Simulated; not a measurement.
## Bands by layer and vacuum level of the (100) face of hcp Tl (8-atom slab)

How far below the vacuum do the levels of the (100) face of hcp Tl (8-atom slab) lie, and where along the normal do they sit? Spin–orbit coupling is left out of the bands unless a step names it.

Main program and level: unnamed code; DFT, PBE, plane-wave PAW, default files, scalar-relativistic.

**1. The structure**

Symmetry: P6_3/mmc, No. 194, hexagonal system. Conventional cell: a = 3.456 Å, b = 3.456 Å, c = 5.525 Å, α = 90.00°, β = 90.00°, γ = 120.00°. Nearest to Tl lie 12 Tl at 3.41 to 3.46 Å.

**2. The crystal that the slab is cut from**

The crystal itself, as given and without relaxation, is the reference for what the surface changes.

Input file input.yaml:

```yaml
crystal:
  lattice:
    - [3.456, 0.0, 0.0]
    - [-1.728, 2.9929837955, 0.0]
    - [0.0, 0.0, 5.525]
  atoms:
    - { symbol: Tl, position: [0.6666666667, 0.3333333333, 0.75] }
    - { symbol: Tl, position: [0.3333333333, 0.6666666667, 0.25] }
kpoints:
  mp_grid: { grid: [12, 12, 8] }
scf:
  occupations: { method: fermi_dirac, width: 0.05 }
  n_extra_bands: 12
hamiltonian:
  xc: pbe
  pseudopotentials: { kind: paw }
output:
  forces: true
  stress: true
  efg: { contact_densities: true }
  dos:
    projected: true
    de: 0.05
    e_range: [-30, 12]
    nscf_kmesh: { grid: [18, 18, 10] }
```

Command:

```
$ dft run input.yaml --threads 2 --pin off --max-ram 6144MiB --backend cpu --events-out ev --progress --plain --runs-dir out
```

Numbers of over 12 decimals in the logs are rounded to 6 here.

Output:

```text
scf.n_extra_bands = 12 over 13 filled bands (N_el = 26.0): the run solves 25 bands
Tl: output.efg is read without spin–orbit coupling, which moves field gradients at and beside such atoms by some per cent and up to a factor of two; PAW files take it under magnetization.noncollinear and magnetization.spin_orbit
Engine: dft, aarch64-unknown-linux-gnu
Pseudopotentials: kind: paw
Pseudopotential: Tl, paw, valence charge 13, recommended cutoff 420 eV (normal), Tl.paw
Functional definition: PBE
  parameter kappa = 0.804
  parameter beta = 0.066725
  exchange = pbe_x(kappa = kappa, mu = beta*pi^2/3)
  correlation = pbe_c(beta = beta)
Crystal: 2 atoms, lattice volume = 57.149 Å³
Basis set: ecut = 420 eV, 1105 PW (Γ), exchange–correlation on 48×48×80 points (8 copies of the dense FFT grid, shifted against one another)
Bands: 25, of which v1, the nominal top of the filled ones, is band 13 counted from 1 (12 counted from 0)
Symmetry: 24 space group operations
Space group: P63/mmc (ITA 194), of the structure as read, at distance tolerance 3.9e-5 Å
k-points: 95 of 1152
Non-local potential: Tl, projectors of the file, l = 0: 2, l = 1: 2, l = 2: 2, l = 3: 1
PAW form: soft (Blöchl's): semilocal exchange-correlation on the pseudo side does not see the compensation charge
PAW one-centre angular grid: Tl, 590 points (default); XC on 64 Gauss nodes
Initial density: superposition of atomic densities (neutral atoms: chi_scale 0, normalization atom), corrected by the library's trained network
Initial wavefunctions: pseudopotential atomic-orbital guess
Functional: x = pbe(κ = 0.804, μ = 0.219515), c = pbe(β = 0.066725)
SCF iter   1: F=—  HF=-22888.252904 eV  |F-HF|=—  |Δ(HF+E_count)|=         —  Δρ=5.36e-4  dr2=1.65e-4  ethr=1.77e-3  ⟨swp⟩=5.9  Hψ=11886  notcnv=0  defer=117
preconditioner: auto → Kerker (q_TF=auto, 2.393 Å⁻¹)  [metal: Δε(μ)=0.045 eV  Ē_g=19.580 eV  σ=0.050 eV  W_gap=0.22  n_scr=22 (ndim 8)  ℏωp=25.0 eV  f_vac=0.000  D(μ)=0.86/eV (n_scr^D=2)]
SCF iter   2: F=—  HF=-22888.251399 eV  |F-HF|=—  |Δ(HF+E_count)|=   1.50e-3  Δρ=3.85e-4  dr2=9.83e-5  ethr=6.36e-7  ⟨swp⟩=2.3  Hψ=4297  notcnv=0  defer=300
SCF iter   3: F=—  HF=-22888.251436 eV  |F-HF|=—  |Δ(HF+E_count)|=   3.62e-5  Δρ=8.24e-5  dr2=5.23e-6  ethr=3.78e-7  ⟨swp⟩=2.9  Hψ=3139  notcnv=0  defer=300
SCF iter   4: F=—  HF=-22888.251434 eV  |F-HF|=—  |Δ(HF+E_count)|=   1.20e-6  Δρ=4.55e-5  dr2=1.09e-6  ethr=2.01e-8  ⟨swp⟩=2.4  Hψ=3129  notcnv=0  defer=300
SCF iter   5: F=—  HF=-22888.251435 eV  |F-HF|=—  |Δ(HF+E_count)|=   1.12e-7  Δρ=2.14e-5  dr2=2.48e-7  ethr=4.18e-9  ⟨swp⟩=1.1  Hψ=1903  notcnv=0  defer=300
SCF iter   6: F=-22888.251435 eV  HF=-22888.251435 eV  |F-HF|=6.15e-10  |Δ(HF+E_count)|=   3.23e-8  Δρ=3.72e-6  dr2=1.03e-8  ethr=3.85e-10  ⟨swp⟩=9.2  Hψ=10914  notcnv=0
SCF 1 converged in 6 iterations: F = -22888.251435 eV  dr2 = 1.03e-8
  greatest PAW one-centre occupation: 0.962 electrons in one spin orbital (limit 2), on the Tl atom at site 1 (counted from 0), in its partial waves of l = 2
NSCF: frozen V_eff on 222 k-points
SCF converged after 6 iterations
Free energy (F): -22888.251435 eV
Harris-Foulkes:  -22888.251435 eV  (|F-HF|=6.15e-10)
Internal energy: -22888.244493 eV  (E = F + TS)
E sigma→0 (E₀):  -22888.247964 eV
Entropy (-TS):   -0.006942 eV (-3.471 meV/atom)
Fermi energy:    10.468536 eV
--- Per-component energies (eV) ---
  E_band       = 16.347475
  E_kinetic    = 667.880579
  E_local      = -1747.368255  (includes V_loc(G=0)·N_el)
  E_nonlocal   = 634.277131
  E_hartree    = 645.862575
  E_xc         = -461.934412
  E_vxc        = -284.926615  (∫ρ·V_xc dr)
  E_paw        = -20328.152015  (= ΣΔE_a)
  E_vpaw       = -545.237164  (= ΣTr[D̂ρ^β])
  E_aug_tail   = 0.000067  (compensation charges beyond the density's cutoff)
  E_ewald      = -2298.810164
  E_smearing   = -0.006942  (= −TS)
  E_closure    = 0.000000  (closes the sum)
  Σ components = -22888.251435   (vs F -22888.251435, Δ=0.00e0)
--- Forces (eV/Å), atoms counted from 1 ---
  atom   1  Tl     0.00000000    -0.00000000     0.00000000
  atom   2  Tl    -0.00000000     0.00000000     0.00000000
  max |Σ_I F_I| component: 2.31e-18 eV/Å
--- Stress (GPa, compression-positive) ---
        3.269395       0.000000       0.000000
        0.000000       3.269395       0.000000
        0.000000       0.000000       3.070311
  P = ⅓ Tr σ = 3.2030 GPa (32.030 kbar)
--- PAW observables at the nuclei: V_zz in 10²¹ V/m², potentials from the cell's mean, atoms counted from 1 ---
  atom   1  Tl V_zz =    -1.393026   η = 0.0000   by run symmetry: allowed
            electrostatic potential = -17135.840045 V   contact ρ = 15283751.034947 e/Å³
  atom   2  Tl V_zz =    -1.393026   η = 0.0000   by run symmetry: allowed
            electrostatic potential = -17135.840045 V   contact ρ = 15283751.034947 e/Å³
--- Band table (eV; the first three rows and the last of 95) ---
  k-point 0: bands = [... 9 lower, -0.6899, 0.3814, 5.3242, 7.5835, 18.4097, 18.4097, 20.4883, 20.4883, ... 8 higher]
  k-point 1: bands = [... 9 lower, -0.6955, 0.4670, 4.6700, 8.4077, 18.4785, 18.4785, 20.1916, 20.4064, ... 8 higher]
  k-point 2: bands = [... 9 lower, -0.7140, 0.7299, 3.6158, 9.9710, 18.1008, 18.6793, 18.6793, 20.1674, ... 8 higher]
  k-point 94: bands = [... 9 lower, -0.6787, 6.3575, 6.3575, 9.5159, 9.5159, 10.6356, 10.6356, 18.0876, ... 8 higher]
```

Wall time 10 s (2 threads of Arm Neoverse V1, shared host); peak memory 0.48 GiB.

Numbers from this step:

```
free energy                                    : -22888.2514 eV
energy at zero smearing                        : -22888.2480 eV
smearing term TS                               : 0.006942 eV
Fermi energy                                   : 10.47 eV
symmetry operations                            : 24
pressure                                       : 3.203 GPa
zero of energy                                 : Fermi level
share of occupied states in no projected shell : 0.0015 of the occupied states in the window
DOS at the Fermi level                         : 0.7535 states/eV/cell
```

Maxima picked by a test of local sharpness, so broad peaks and shoulders can be missing; peaks within 0.45 eV of a curve's cut are left out. Valence peaks, by row:

```csv
photon energy (eV),binding energy (eV),height (% of the maximum within 13 eV),main shell,its share (%)
21.2,5.7,34.82,Tl 6p,67.53
21.2,4.35,36.62,Tl 6p,50.49
21.2,0.95,100,Tl 6p,95.81
150,11.45,100,Tl 5d,99.89
1487,11.45,100,Tl 5d,99.87
2150,11.45,100,Tl 5d,99.86
9252,11.45,100,Tl 5d,99.53
9252,4.3,6.501,Tl 6s,79.78
```

The spectra weight each projected shell by its atomic cross section (Dirac–Hartree–Slater) and angular factor, for linear light with the analyser at 0° from the polarisation. Broadening, on top of any smearing of the DOS itself: a Gaussian of 0.1 eV and a Lorentzian of 0.2 eV plus 0.08 times the binding energy (full widths), Fermi edge at 77 K. Curves are cut 10 eV under the photon energy, above any shell that the free atom's threshold puts out of reach, or at the lower edge of the window: 10.3 eV at 21.2 eV, 13.4 eV at 150 eV, 13.4 eV at 1486.7 eV, 13.4 eV at 2150 eV and 13.4 eV at 9251.7 eV. Dipole terms alone, which is rough above 3 keV; no background, satellites or final-state effects.

Share of each shell in the spectrum's area (%), by photon energy:

```csv
shell,21.2 eV,150 eV,1486.7 eV,2150 eV,9251.7 eV
Tl 6s,19.1,2.5,2.4,2.6,8.5
Tl 6p,80.9,0.5,0.9,1.1,2.9
Tl 5d,0.0,97.0,96.7,96.4,88.6
```

At this lattice the functional leaves a pressure of 3.2 GPa, which widens the bands against the functional's own equilibrium. At the Fermi level the DOS is 0.75 states/eV a cell, and on the broadened curves Tl 6p holds 73 % of the total there.

**3. Relaxation**

System of this step: Tl. The cell holds 8 atoms: 8 Tl. Its edges and angles: a = 3.456 Å, b = 5.525 Å, c = 25.977 Å, α = 90.0°, β = 90.0°, γ = 90.0°. It derives from Tl. How the cell was made: stoichiometric; both faces alike. Regions: L1, 1 atom (1 Tl); L2, 1 atom (1 Tl); L3, 1 atom (1 Tl); mid, 2 atoms (2 Tl); rest, 3 atoms (3 Tl). Vacuum lies along c.

Levels and vacuum steps follow bond lengths, so the atoms are relaxed first. 3 atoms are held to stand for the bulk.

Input file input.yaml:

```yaml
crystal:
  lattice:
    - [3.456, 0.0, 0.0]
    - [0.0, 5.525, 0.0]
    - [0.0, 0.0, 25.9766126516]
  atoms:
    - { symbol: Tl, position: [0.75, 0.25, 0.69203067] }
    - { symbol: Tl, position: [0.25, 0.75, 0.653624536] }
    - { symbol: Tl, position: [0.25, 0.25, 0.576812268] }
    - { symbol: Tl, position: [0.75, 0.75, 0.538406134] }
    - { symbol: Tl, position: [0.75, 0.25, 0.461593866] }
    - { symbol: Tl, position: [0.25, 0.75, 0.423187732] }
    - { symbol: Tl, position: [0.25, 0.25, 0.346375464] }
    - { symbol: Tl, position: [0.75, 0.75, 0.30796933] }
kpoints:
  mp_grid: { grid: [10, 6, 1] }
scf:
  occupations: { method: fermi_dirac, width: 0.05 }
  n_extra_bands: 8
hamiltonian:
  xc: pbe
  pseudopotentials: { kind: paw }
output:
  forces: true
  write_potential: true
  volumetric_format: []
relax:
  f_tol: 0.03
  max_steps: 45
  constraints: [{ sites: [3, 4, 5] }]
```

Output:

```text
Warning: crystal.symmetry: narrowed to the stabiliser of the relax constraints — unitary ops 8 → 4; lowered at sites 2, 5 (the operations that carried what is held of a site onto what its image site leaves free; the constrained walk keeps no symmetry that its constraints do not admit)
[...]
Crystal: 8 atoms, lattice volume = 496.008 Å³
Basis set: ecut = 420 eV, 9691 PW (Γ), exchange–correlation on 48×80×360 points (8 copies of the dense FFT grid, shifted against one another)
Bands: 60, of which v1, the nominal top of the filled ones, is band 52 counted from 1 (51 counted from 0)
Symmetry: 4 space group operations
k-points: 24 of 60
[...]
SCF iter   1: F=—  HF=-91552.572048 eV  |F-HF|=—  |Δ(HF+E_count)|=         —  Δρ=8.93e-4  dr2=1.25e-2  ethr=1.77e-3  ⟨swp⟩=7.2  Hψ=5899  notcnv=0  defer=1
[...]
SCF iter   6: F=-91552.570376 eV  HF=-91552.570375 eV  |F-HF|=1.45e-7  |Δ(HF+E_count)|=   3.77e-7  Δρ=6.45e-6  dr2=3.37e-7  ethr=4.21e-9  ⟨swp⟩=8.2  Hψ=12808  notcnv=0
SCF 1 converged in 6 iterations: F = -91552.570376 eV  dr2 = 3.37e-7
[...]
relax step   1: F+E_penalty+E_count = -91552.57037551 eV  Δ(F+E_penalty+E_count) = +0.000e0 eV  max|allowed force component| = 1.542e-1 eV/Å  Δτ_max = 0.0000 Å  (6 SCF iters, dr2 threshold 2.25e-5 eV, accepted)
[...]
iter 1 solved again at ethr=1.44e-5 eV; its pass at ethr=3.10e-3 eV (dr2=1.50e-2 eV) is discarded
[...]
SCF iter   6: F=-91552.610755 eV  HF=-91552.610755 eV  |F-HF|=1.05e-7  |Δ(HF+E_count)|=   1.33e-6  Δρ=5.32e-6  dr2=2.63e-7  ethr=1.43e-9  ⟨swp⟩=8.6  Hψ=13182  notcnv=0
SCF 2 converged in 6 iterations: F = -91552.610755 eV  dr2 = 2.63e-7
[...]
relax step   2: F+E_penalty+E_count = -91552.61075508 eV  Δ(F+E_penalty+E_count) = -4.038e-2 eV  max|allowed force component| = 5.914e-2 eV/Å  Δτ_max = 0.1494 Å  (6 SCF iters, dr2 threshold 1.49e-6 eV, accepted)
SCF iter   1: F=—  HF=-91552.617160 eV  |F-HF|=—  |Δ(HF+E_count)|=         —  Δρ=6.63e-4  dr2=4.22e-3  ethr=4.20e-5  ⟨swp⟩=4.5  Hψ=3930  notcnv=0  defer=20
[...]
SCF iter   7: F=-91552.616763 eV  HF=-91552.616763 eV  |F-HF|=4.39e-9  |Δ(HF+E_count)|=   1.76e-8  Δρ=7.76e-7  dr2=3.89e-9  ethr=9.62e-11  ⟨swp⟩=8.7  Hψ=10482  notcnv=0
SCF 3 converged in 7 iterations: F = -91552.616763 eV  dr2 = 3.89e-9
relax step   3: F+E_penalty+E_count = -91552.61676253 eV  Δ(F+E_penalty+E_count) = -6.007e-3 eV  max|allowed force component| = 1.043e-2 eV/Å  Δτ_max = 0.0803 Å  (7 SCF iters, accepted)
NSCF: frozen V_eff on 24 k-points
the band table was solved once a step of the walk had ended and its energy, with any forces and stress, was formed, with the checks that follow a solve (6305 applications of the Hamiltonian). They found nothing against the state; the energy, forces and stress were not computed again (output.eigenvalues in the input reference)
WARN: The output density's exchange-correlation potential varies sharply where the density is thin. Do not read a vacuum level from v_tot or v_xc, or from such a field of the output density. On a cell that repeats whose density bears no net charge and no dipole along the vacuum's axis use v_es (v_loc + v_h of the components); under efield.dipole_correction with no amplitude use v_es + v_field, which holds any externa [...]
SCF converged after 7 iterations
Free energy (F): -91552.616763 eV
[...]
Internal energy: -91552.594557 eV  (E = F + TS)
E sigma→0 (E₀):  -91552.605660 eV
Entropy (-TS):   -0.022205 eV (-2.776 meV/atom)
Fermi energy:    2.957204 eV
[...]
--- Forces (eV/Å), atoms counted from 1 ---
  atom   1  Tl     0.00000000     0.00000000     0.01042981
  atom   2  Tl     0.00000000     0.00000000     0.00268031
  atom   3  Tl     0.00000000     0.00000000     0.00271658
  atom   4  Tl     0.00000000     0.00000000     0.20791091
  atom   5  Tl     0.00000000     0.00000000    -0.04634552
  atom   6  Tl     0.00000000     0.00000000    -0.16745408
  atom   7  Tl     0.00000000     0.00000000    -0.00849416
  atom   8  Tl     0.00000000     0.00000000    -0.00144490
  max |Σ_I F_I| component: 1.04e-6 eV/Å
--- Band table (eV; the first three rows and the last of 24) ---
  k-point 0: bands = [... 48 lower, 0.5369, 1.2531, 2.2430, 2.2446, 2.5379, 3.5100, 3.9039, 4.5328, ... 4 higher]
  k-point 1: bands = [... 48 lower, 1.3921, 1.7209, 1.9197, 2.2183, 3.3837, 4.0205, 4.1612, 4.8268, ... 4 higher]
  k-point 2: bands = [... 48 lower, 0.9324, 1.9017, 2.6925, 3.4393, 3.9359, 4.2066, 5.3780, 5.5262, ... 4 higher]
  k-point 23: bands = [... 48 lower, 1.1088, 1.1192, 1.1335, 1.1572, 1.9403, 1.9486, 1.9700, 2.0350, ... 4 higher]
--- Relaxed structure (3 steps of the walk, 3 accepted, 0 SCFs on fresh bases) ---
  F+E_penalty+E_count = -91552.61676253 eV   max|allowed force component| = 1.043e-2 eV/Å
  atoms:
    - { symbol: Tl, position: [0.75, 0.25, 0.700871] }
    - { symbol: Tl, position: [0.25, 0.750000, 0.660584] }
    - { symbol: Tl, position: [0.25, 0.25, 0.581651] }
    - { symbol: Tl, position: [0.75, 0.750000, 0.538406134] }
    - { symbol: Tl, position: [0.75, 0.25, 0.461593866] }
    - { symbol: Tl, position: [0.25, 0.750000, 0.423187732] }
    - { symbol: Tl, position: [0.25, 0.25, 0.341295] }
    - { symbol: Tl, position: [0.75, 0.750000, 0.303303] }
```

Elapsed: 97 s, on 2 threads; peak memory 0.98 GiB.

The steps of the relaxation:

```csv
step,energy less that of the first step (eV),largest force component (eV/Å)
1,0.0000,0.1542
2,-0.0404,0.0591
3,-0.0464,0.0104
```

The atoms that moved most (Å):

```csv
atom,dx,dy,dz,length
Tl1,0.000,0.000,0.230,0.230
Tl2,0.000,0.000,0.181,0.181
Tl7,0.000,0.000,-0.132,0.132
Tl3,0.000,0.000,0.126,0.126
Tl8,0.000,0.000,-0.121,0.121
```

This step gave:

* free energy: -91552.6168 eV
* energy at zero smearing: -91552.6057 eV
* smearing term TS: 0.02221 eV
* Fermi energy: 2.957 eV
* symmetry operations: 4
* work function, upper face: 3.497 eV
* work function, lower face: 3.497 eV

The relaxation ends 5.8 meV an atom lower, with a largest force component of 0.010 eV/Å on the free atoms.

(Continued in part 2 of 2.)

[Logs are printed without paths, hosts, clocks, repeated set-up lines and the standing remarks that a program may print on its own settings, such as how far it seeks lower states.]

[Hosts, paths, dates, database ids (printed as entryN), source tags and the programs' standing remarks are cut or masked in the printed files.]

[Maps of the electrostatic potential energy from the program leave out the sawtooth potential of an applied field or a dipole correction, so their vacuum need not be flat; work functions include it.]
